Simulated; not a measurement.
# From PBEsol to G0W0: GaS (layers cut from the bulk crystal)

Aim: the quasiparticle gap of GaS (layers cut from the bulk crystal), starting from PBEsol.

Main program and level: unnamed code; PBEsol, then G0W0 on it, plane waves, PAW.

Most raw output is cut from this account.

### 1. The structure

The cell holds 8 atoms: 4 S and 4 Ga. Its edges and angles: a = 3.604 Å, b = 3.604 Å, c = 52.300 Å, α = 90.0°, β = 90.0°, γ = 120.0°. It derives from GaS. Regions: layer 1, 4 atoms (2 S and 2 Ga); layer 2, 4 atoms (2 S and 2 Ga). Vacuum lies along c.

The start is a generated structure, not a measured one. At the settings of the band run the largest force is still 0.06 eV/Å. The Coulomb interaction is cut off across the vacuum.

The logs state that the PAW files were generated under PBE.

### 2. Relaxation

The structure is relaxed first.

This step: DFT, PBEsol-D3(BJ), plane waves, PAW; PAW set soft_1.

Input file input.yaml:

```yaml
crystal:
  lattice:
    - [3.6036486935, 0.0, 0.0]
    - [-1.8018243468, 3.120851315, 0.0]
    - [0.0, 0.0, 52.3]
  atoms:
    - { symbol: S, position: [0.76194846, 0.23805154, 0.3799550466] }
    - { symbol: Ga, position: [0.0952818, 0.9047182, 0.4003288194] }
    - { symbol: Ga, position: [0.0952818, 0.9047182, 0.4469119954] }
    - { symbol: S, position: [0.42861513, 0.57138487, 0.4672857601] }
    - { symbol: S, position: [0.0952818, 0.9047182, 0.5327142399] }
    - { symbol: Ga, position: [0.42861513, 0.57138487, 0.5530880046] }
    - { symbol: Ga, position: [0.42861513, 0.57138487, 0.5996711806] }
    - { symbol: S, position: [0.76194846, 0.23805154, 0.6200449534] }
  periodic: [true, true, false]
kpoints:
  mp_grid: { grid: [6, 6, 1] }
hamiltonian:
  xc: pbesol
  dispersion: d3bj
  pseudopotentials: { kind: paw, paw: { folder: soft_1 }, xc_functional: pbe }
scf:
  occupations: { method: fermi_dirac, width: 0.02 }
relax:
  f_tol: 0.01
  max_steps: 100
  cell: {}
```

On the command line:

```
> dft run input.yaml --threads 4 --pin off --max-ram 17510MiB --backend cpu --events-out ev --progress --plain --runs-dir out
```

Elapsed: 22 s, on 4 threads of Arm Neoverse V2, shared host; peak memory 1.1 GiB; 86 s of CPU time.

The steps of the relaxation:

```tsv
step	energy less that of the first step (eV)	largest force component (eV/Å)	volume (Å³)
1	0.0000	0.1003	588.19
2	-0.0736	0.1484	571.52
3	-0.0770	0.0828	568.07
4	-0.0835	0.0956	569.11
5	-0.0860	0.0030	569.65
6*	-0.0850	0.0031	569.65
```

Relaxation steps marked * repeat the geometry before them on a plane-wave basis chosen anew for their cell, so energy and pressure can jump there.

Forces are held to the 12 operations that the run works with; a distortion that breaks them can't arise in this run.

```tsv
cell as run	before	after	change
a (Å)	3.604	3.546	-1.6 %
b (Å)	3.604	3.546	-1.6 %
```

The atoms that moved most (Å, along periodic axes as changes of fractional coordinates times the final cell, across vacuum about the mean position):

```tsv
atom	dx	dy	dz	length
S4	0.000	0.000	0.255	0.255
S5	0.000	0.000	-0.255	0.255
Ga7	0.000	0.000	-0.250	0.250
Ga2	0.000	0.000	0.250	0.250
Ga6	0.000	0.000	-0.232	0.232
Ga3	0.000	0.000	0.232	0.232
S1	0.000	0.000	0.224	0.224
S8	0.000	0.000	-0.224	0.224
```

The relaxed structure:

```cif
data_structure
_symmetry_space_group_name_H-M 'P 1'
_symmetry_Int_Tables_number 1
_cell_length_a 3.5464
_cell_length_b 3.5464
_cell_length_c 52.3000
_cell_angle_alpha 90.000
_cell_angle_beta 90.000
_cell_angle_gamma 120.000
_cell_volume 569.65
loop_
_atom_site_label
_atom_site_type_symbol
_atom_site_fract_x
_atom_site_fract_y
_atom_site_fract_z
_atom_site_occupancy
S1 S 0.76195 0.23805 0.38423 1
Ga2 Ga 0.09528 0.90472 0.40511 1
Ga3 Ga 0.09528 0.90472 0.45135 1
S4 S 0.42862 0.57138 0.47215 1
S5 S 0.09528 0.90472 0.52785 1
Ga6 Ga 0.42862 0.57138 0.54865 1
Ga7 Ga 0.42862 0.57138 0.59489 1
S8 S 0.76195 0.23805 0.61577 1
```

### 3. Bands along the symmetry lines

Levels along a band path and on the mesh show where this functional puts the band edges.

This step: DFT, PBEsol, plane waves, PAW; PAW set soft_1.

The cell differs from the one that the last finished run ended in (c 52.300 → 47.400 Å).

Input file input.yaml:

```yaml
crystal:
  lattice:
    - [3.5464086612, 0.0, 0.0]
    - [-1.7732043306, 3.0712799928, 0.0]
    - [0.0, 0.0, 47.4]
  atoms:
    - { symbol: S, position: [0.7619484638, 0.2380515363, 0.3722619839] }
    - { symbol: Ga, position: [0.0952817971, 0.9047182029, 0.3952999891] }
    - { symbol: Ga, position: [0.0952817971, 0.9047182029, 0.4463243284] }
    - { symbol: S, position: [0.4286151304, 0.5713848696, 0.4692752707] }
    - { symbol: S, position: [0.0952817971, 0.9047182029, 0.5307247293] }
    - { symbol: Ga, position: [0.4286151304, 0.5713848696, 0.5536756716] }
    - { symbol: Ga, position: [0.4286151304, 0.5713848696, 0.6047000109] }
    - { symbol: S, position: [0.7619484638, 0.2380515363, 0.6277380161] }
  periodic: [true, true, false]
kpoints:
  mp_grid: { grid: [6, 6, 1] }
  band_path:
    path:
      - [0, 0, 0]
      - [0.5, 0, 0]
      - [0.3333333333333, 0.3333333333333, 0]
      - [0, 0, 0]
    npoints: 10
hamiltonian:
  xc: pbesol
  pseudopotentials: { kind: paw, paw: { folder: soft_1 }, xc_functional: pbe }
scf:
  occupations: { method: fermi_dirac, width: 0.02 }
  n_extra_bands: 6
output:
  eigenvalues: true
  forces: true
  stress: true
  write_density: true
  write_potential: true
  elf: true
  volumetric_format: npy
```

Elapsed: 9.7 s, on 4 threads; peak memory 0.99 GiB.

Numbers from this step:

```
filled bands                    : 38
gap                             : 2.030 eV
valence top at                  : k = (0.100, 0.000, 0.000)
conduction bottom at            : M
least direct gap                : 2.222 eV
cell height                     : 47.40 Å
thickness between outer atoms   : 12.11 Å
ionisation potential (top face) : 5.859 eV
electron affinity (top face)    : 3.829 eV
```

Over mesh and path the gap is 2.030 eV, from k = (0.100, 0.000, 0.000) to k = (0.500, 0.000, 0.000). The least direct gap found is 2.222 eV, at k = Γ. On the 6×6×1 mesh alone the same run gives 2.057 eV, so that mesh misses an edge of PBEsol: 2.057 − 2.030 = +0.027 eV.

Electronic bands along the path, in eV, zero at the top of the highest nominally filled band:

```tsv
point	band 35	band 36	band 37	band 38	band 39	band 40	band 41	band 42
Γ	-1.06	-1.06	-0.89	-0.03	2.20	2.59	3.30	3.46
halfway	-1.82	-1.73	-0.60	-0.33	2.64	2.92	3.47	3.59
M	-2.38	-2.27	-1.54	-1.23	2.03	2.18	2.53	2.67
halfway	-2.56	-2.38	-1.62	-1.27	2.45	2.64	3.18	3.55
K	-2.34	-2.33	-1.72	-1.72	2.64	2.95	2.95	3.28
halfway	-2.49	-2.31	-0.58	-0.45	3.30	3.50	3.64	3.79
Γ	-1.06	-1.06	-0.89	-0.03	2.20	2.59	3.30	3.46
```

ELF in the ca plane at fractional y = 0.571, with atoms of S and Ga within 0.2 Å of it. It is the smooth field of the valence electrons, not physical close to the nuclei.

Ten even steps from '0' (0.00) to '9' (0.92), each cell a mean:
```
00000000000000002468887532454322211000267777
00000000000000001357777432344223454310146776
00000000000000000124454322222236888862014553
00000000000000000000111110000257877995001222
00000000000000000000000000000257602897100121
00000000000000000000000000000258612897100121
00000000000000000001122111101247888984001332
00000000000000000134555322222235788751024554
00000000000000002467887432344322343210157776
```
Columns run along c (16.0 Å, from fractional 0.22 to 0.55 of the cell), rows up along a (3.5 Å). Atoms in or near the plane, at fractional coordinates: S at (0.47, 0.43).

Valence density in the ca plane at fractional y = 0.571, with atoms of S and Ga within 0.2 Å of it. It is the smooth field of the valence electrons, not physical close to the nuclei.

Ten steps, logarithmic in the rise over the least value, from '0' (0.0 e/Å³) to '9' (3.3 e/Å³), each cell a mean:
```
00000000000000000134566554333444432211234555
00000000000000000124555544333344444321234555
00000000000000000112344433222345666532123445
00000000000000000011222222112246777753212357
00000000000000000001111111111246766764212359
00000000000000000001112111111246766764212359
00000000000000000011233222112345777653122356
00000000000000000123444433222345565432123455
00000000000000000124555554333344443221234555
```
Columns run along c (16.0 Å, from fractional 0.22 to 0.55 of the cell), rows up along a (3.5 Å). Atoms in or near the plane, at fractional coordinates: S at (0.47, 0.43).

### 4. G0W0 on the 6×6×1 mesh

G0W0 replaces the xc potential by a self-energy built once from the orbitals of the start. Levels are corrected in the window of bands that the input names, at points of the mesh.

This step: G0W0 on PBEsol, plane waves, PAW; PAW set soft_1.

input.yaml, the sections that differ from step 3:

```yaml
kpoints:
  mp_grid: { grid: [6, 6, 1] }
scf:
  occupations: { method: fixed }
  convergence: { dr2_threshold: 1.0e-10 }
gw:
  n_empty_bands: 414
  ecut_chi: 50.0
  qp_bands: [v2, c2]
  qp_kpoints: band_edges
  screening: { model: contour_deformation }
# crystal, hamiltonian: as in step 3
# output: removed
```

Wall time 4.2 min (4 threads); peak memory 3.5 GiB.

This step gave:

```
bands summed                                    : 452
plane waves in the screening matrix             : 391
q-points in the mesh                            : 36
G0W0 gap over the corrected points              : 3.030 eV
k of the valence top                            : 0, 0, 0
k of the conduction bottom                      : 0, -0.5, 0
starting gap on the mesh                        : 2.057 eV
Z at the valence top                            : 0.7701
Z at the conduction bottom                      : 0.7922
least direct G0W0 gap over the corrected points : 3.601 eV
```

Over 5 of 7 irreducible mesh points the G0W0 gap is 3.030 eV, from k = Γ to k = (0.000, -0.500, 0.000). The PBEsol gap of this run on the mesh is 2.057 eV. The two states that bound the G0W0 gap lie that far apart at the start, so the correction of the gap is 3.030 − 2.057 = +0.973 eV.

Labels follow the order of the start: v1 is the top filled band, c1 the lowest empty one; levels that stay degenerate share a row, the window can cut a multiplet, doubted levels are not marked in this list, bands outside the window were not corrected, and the list may be a part of the corrected levels. Levels before and after the correction, in eV, zero at the valence-band top of each column:

```tsv
	conduction bottom	valence top
Kohn-Sham	2.06	0.00
G0W0	3.03	0.00
```

```tsv
	level	occupation	energy (eV)
Kohn-Sham	Γ v2	2	-0.859
Kohn-Sham	Γ v1	2	0.000
Kohn-Sham	Γ c1	0	2.222
Kohn-Sham	Γ c2	0	2.616
Kohn-Sham	(0 -0.5 0) v2	2	-1.510
Kohn-Sham	(0 -0.5 0) v1	2	-1.202
Kohn-Sham	(0 -0.5 0) c1	0	2.057
Kohn-Sham	(0 -0.5 0) c2	0	2.202
G0W0	Γ v2	2	-1.015
G0W0	Γ v1	2	0.000
G0W0	Γ c1	0	3.601
G0W0	Γ c2	0	4.044
G0W0	(0 -0.5 0) v2	2	-1.633
G0W0	(0 -0.5 0) v1	2	-1.290
G0W0	(0 -0.5 0) c1	0	3.030
G0W0	(0 -0.5 0) c2	0	3.570
```

The parts of the quasiparticle energy for the two states that bound the G0W0 gap, in eV on the run's own scale (QP = start + Σx + Σc − Vxc, with Σc at the quasiparticle energy):

```tsv
edge	k	band	start	Σx	Σc	Vxc	Z	QP
valence top	Γ	38	−5.886	−16.902	1.618	−14.896	0.770	−6.275
conduction bottom	(0.000, -0.500, 0.000)	39	−3.829	−8.225	−3.243	−12.051	0.792	−3.245
```

### 5. Spin-orbit coupling

This run has two-component orbitals with spin-orbit coupling.

This step: DFT, PBEsol with spin-orbit coupling, plane waves, PAW; PAW set soft_1.

input.yaml: that of step 4 with these lines changed.

```diff
@@ -17,13 +17,25 @@
   mp_grid: { grid: [6, 6, 1] }
+  band_path:
+    path:
+      - [0.0, 0.0, 0.0]
+      - [0.5, 0.0, 0.0]
+      - [0.3333333333, 0.3333333333, 0.0]
+      - [0.1, 0.0, 0.0]
+    npoints: 1
 hamiltonian:
   xc: pbesol
-  pseudopotentials: { kind: paw, paw: { folder: soft_1 }, xc_functional: pbe }
+  pseudopotentials: { kind: paw_fr, paw: { folder: soft_1 }, xc_functional: pbe }
 scf:
   occupations: { method: fixed }
-  convergence: { dr2_threshold: 1.0e-10 }
-gw:
-  n_empty_bands: 414
-  ecut_chi: 50.0
-  qp_bands: [v2, c2]
-  qp_kpoints: band_edges
-  screening: { model: contour_deformation }
+  n_extra_bands: 12
+magnetization:
+  noncollinear: true
+  spin_orbit: true
+output:
+  eigenvalues: true
+  forces: true
+  stress: true
+  write_density: true
+  write_potential: true
+  elf: true
+  volumetric_format: npy
```

Elapsed: 48 s, on 4 threads; peak memory 2.8 GiB; 3.2 min of CPU time.

This step gave:

```
gap                             : 2.029 eV
valence top at                  : k = (0.100, 0.000, 0.000)
conduction bottom at            : M
least direct gap                : 2.221 eV
cell height                     : 47.40 Å
thickness between outer atoms   : 12.11 Å
ionisation potential (top face) : 5.858 eV
electron affinity (top face)    : 3.828 eV
```

Over mesh and listed points the gap is 2.029 eV, from k = (0.100, 0.000, 0.000) to k = (0.500, 0.000, 0.000). The least direct gap found is 2.221 eV, at k = Γ. On the 6×6×1 mesh alone the same run gives 2.055 eV, so that mesh misses an edge of PBEsol+SOC: 2.055 − 2.029 = +0.026 eV. PBEsol+SOC against PBEsol: 2.029 − 2.030 = −0.001 eV, with the same mesh, set of files (read in its fully relativistic form for the spin-orbit run) and cutoff, and both edges at the same k points. The spin-orbit run sees mesh and listed points alone, so its gap is an upper bound: the coupling can move an edge off these points, and the change over the zone, its sign included where it is small, is not known.

### 6. The runs together

Each gap is the least one over the points named; times are wall times on shared hosts, not benchmarks. A G0W0 time includes the run's own self-consistent start. Runs with listed points see these and the mesh alone, so an edge that moves elsewhere is missed. Rows marked * are further runs, not shown as steps, whose inputs differ from the G0W0 step on the same start in the columns given; solver thresholds can differ too. Symmetry makes (0.500, 0.000, 0.000) and (0.000, -0.500, 0.000) one point.

```tsv
level	mesh	files, cutoff	bands summed, screening	points	gap (eV)	valence top	conduction bottom	least direct gap (eV)	time
PBEsol	6×6×1	soft_1 PAW, 420 eV	-	mesh and path	2.030	(0.100, 0.000, 0.000)	(0.500, 0.000, 0.000)	2.222	9.7 s
PBEsol+SOC	6×6×1	soft_1 PAW, 420 eV	-	mesh and listed points	2.029	(0.100, 0.000, 0.000)	(0.500, 0.000, 0.000)	2.221	48 s
G0W0@PBEsol*	6×6×1	soft_1 PAW, 420 eV	211, 28 eV	5 of 7 irreducible mesh points	2.946	Γ	(0.000, -0.500, 0.000)	3.578	88 s
G0W0@PBEsol	6×6×1	soft_1 PAW, 420 eV	452, 50 eV	5 of 7 irreducible mesh points	3.030	Γ	(0.000, -0.500, 0.000)	3.601	4.2 min
```

### 7. Results

| Property | Result |
| --- | --- |
| PBEsol gap over mesh and path | 2.030 eV, from k = (0.100, 0.000, 0.000) to k = (0.500, 0.000, 0.000) |
| G0W0@PBEsol gap over 5 of 7 irreducible mesh points | 3.030 eV, from k = Γ to k = (0.000, -0.500, 0.000) |
| PBEsol+SOC gap over mesh and listed points | 2.029 eV |
| GW settings | 6×6×1 mesh, 414 empty bands, screening to 50 eV, PAW set soft_1 files |
| known limits | finite bands, screening cutoff and k mesh; no spin-orbit coupling in G0W0; d shells not analysed; screening cutoff under 40 eV in some runs |

Over 5 of 7 irreducible mesh points the G0W0 gap is 3.030 eV, from k = Γ to k = (0.000, -0.500, 0.000). The PBEsol gap of this run on the mesh is 2.057 eV. The two states that bound the G0W0 gap lie that far apart at the start, so the correction of the gap is 3.030 − 2.057 = +0.973 eV. The valence state moves by −6.275 − (−5.886) = −0.389 eV and the conduction state by −3.245 − (−3.829) = +0.584 eV, on the run's own scale; with 211 bands the edge states move by −0.132 and +0.757 eV, so the split between the edges depends on the bands and cutoff. Over mesh and path, PBEsol puts the valence top at k = (0.100, 0.000, 0.000), where no G0W0 correction was computed. The G0W0 gap over the whole zone is therefore not known from this run; at its settings it can only be equal to or under the 3.030 eV found, and no correction is carried over from another point. For the start itself the gap is 2.030 eV over mesh and path and 2.057 eV on the mesh of the G0W0 run. From 211 bands and 28 eV to 452 bands and 50 eV the gap moves by 3.030 − 2.946 = +0.084 eV; bands and screening cutoff rise together, so their parts are not told apart. Two runs can't test a law of convergence, so the limit is not known. PBEsol+SOC against PBEsol: 2.029 − 2.030 = −0.001 eV, with the same mesh, set of files (read in its fully relativistic form for the spin-orbit run) and cutoff, and both edges at the same k points. The spin-orbit run sees mesh and listed points alone, so its gap is an upper bound: the coupling can move an edge off these points, and the change over the zone, its sign included where it is small, is not known. What spin-orbit coupling does to the G0W0 levels was not computed, so no sum with the G0W0 gap is formed. The G0W0 runs are scalar-relativistic. One-shot GW is known to converge slowly in bands for compounds with shallow d shells. The cell holds Ga; the filling of the d shell and its place against the gap were not analysed here. No pair of G0W0 runs that differ in the mesh alone is shown (6×6×1 is a supercell whose nearest images lie 21 Å apart), so the error from the mesh is not known here. G0W0 is shown with one set of atomic data (soft_1 PAW), so the error from the files is not known here. A screening cutoff under 40 eV is crude: G0W0@PBEsol with 211 bands at 28 eV.

[Paths, hosts, dates, memory and timing lines, banners, echoed tables and standing remarks are left out of the program output.]

[Logs are printed without paths, hosts, clocks, repeated set-up lines and the standing remarks that a program may print on its own settings, such as how far it seeks lower states.]

[Runs of the session that timed out or met a known fault of the program may be left out.]

[Cells called generated may have been cut or substituted from an entry of the Crystallography Open Database or the Materials Project.]

[Hosts, paths, dates, database ids (printed as entryN), source tags and the programs' standing remarks are cut or masked in the printed files.]
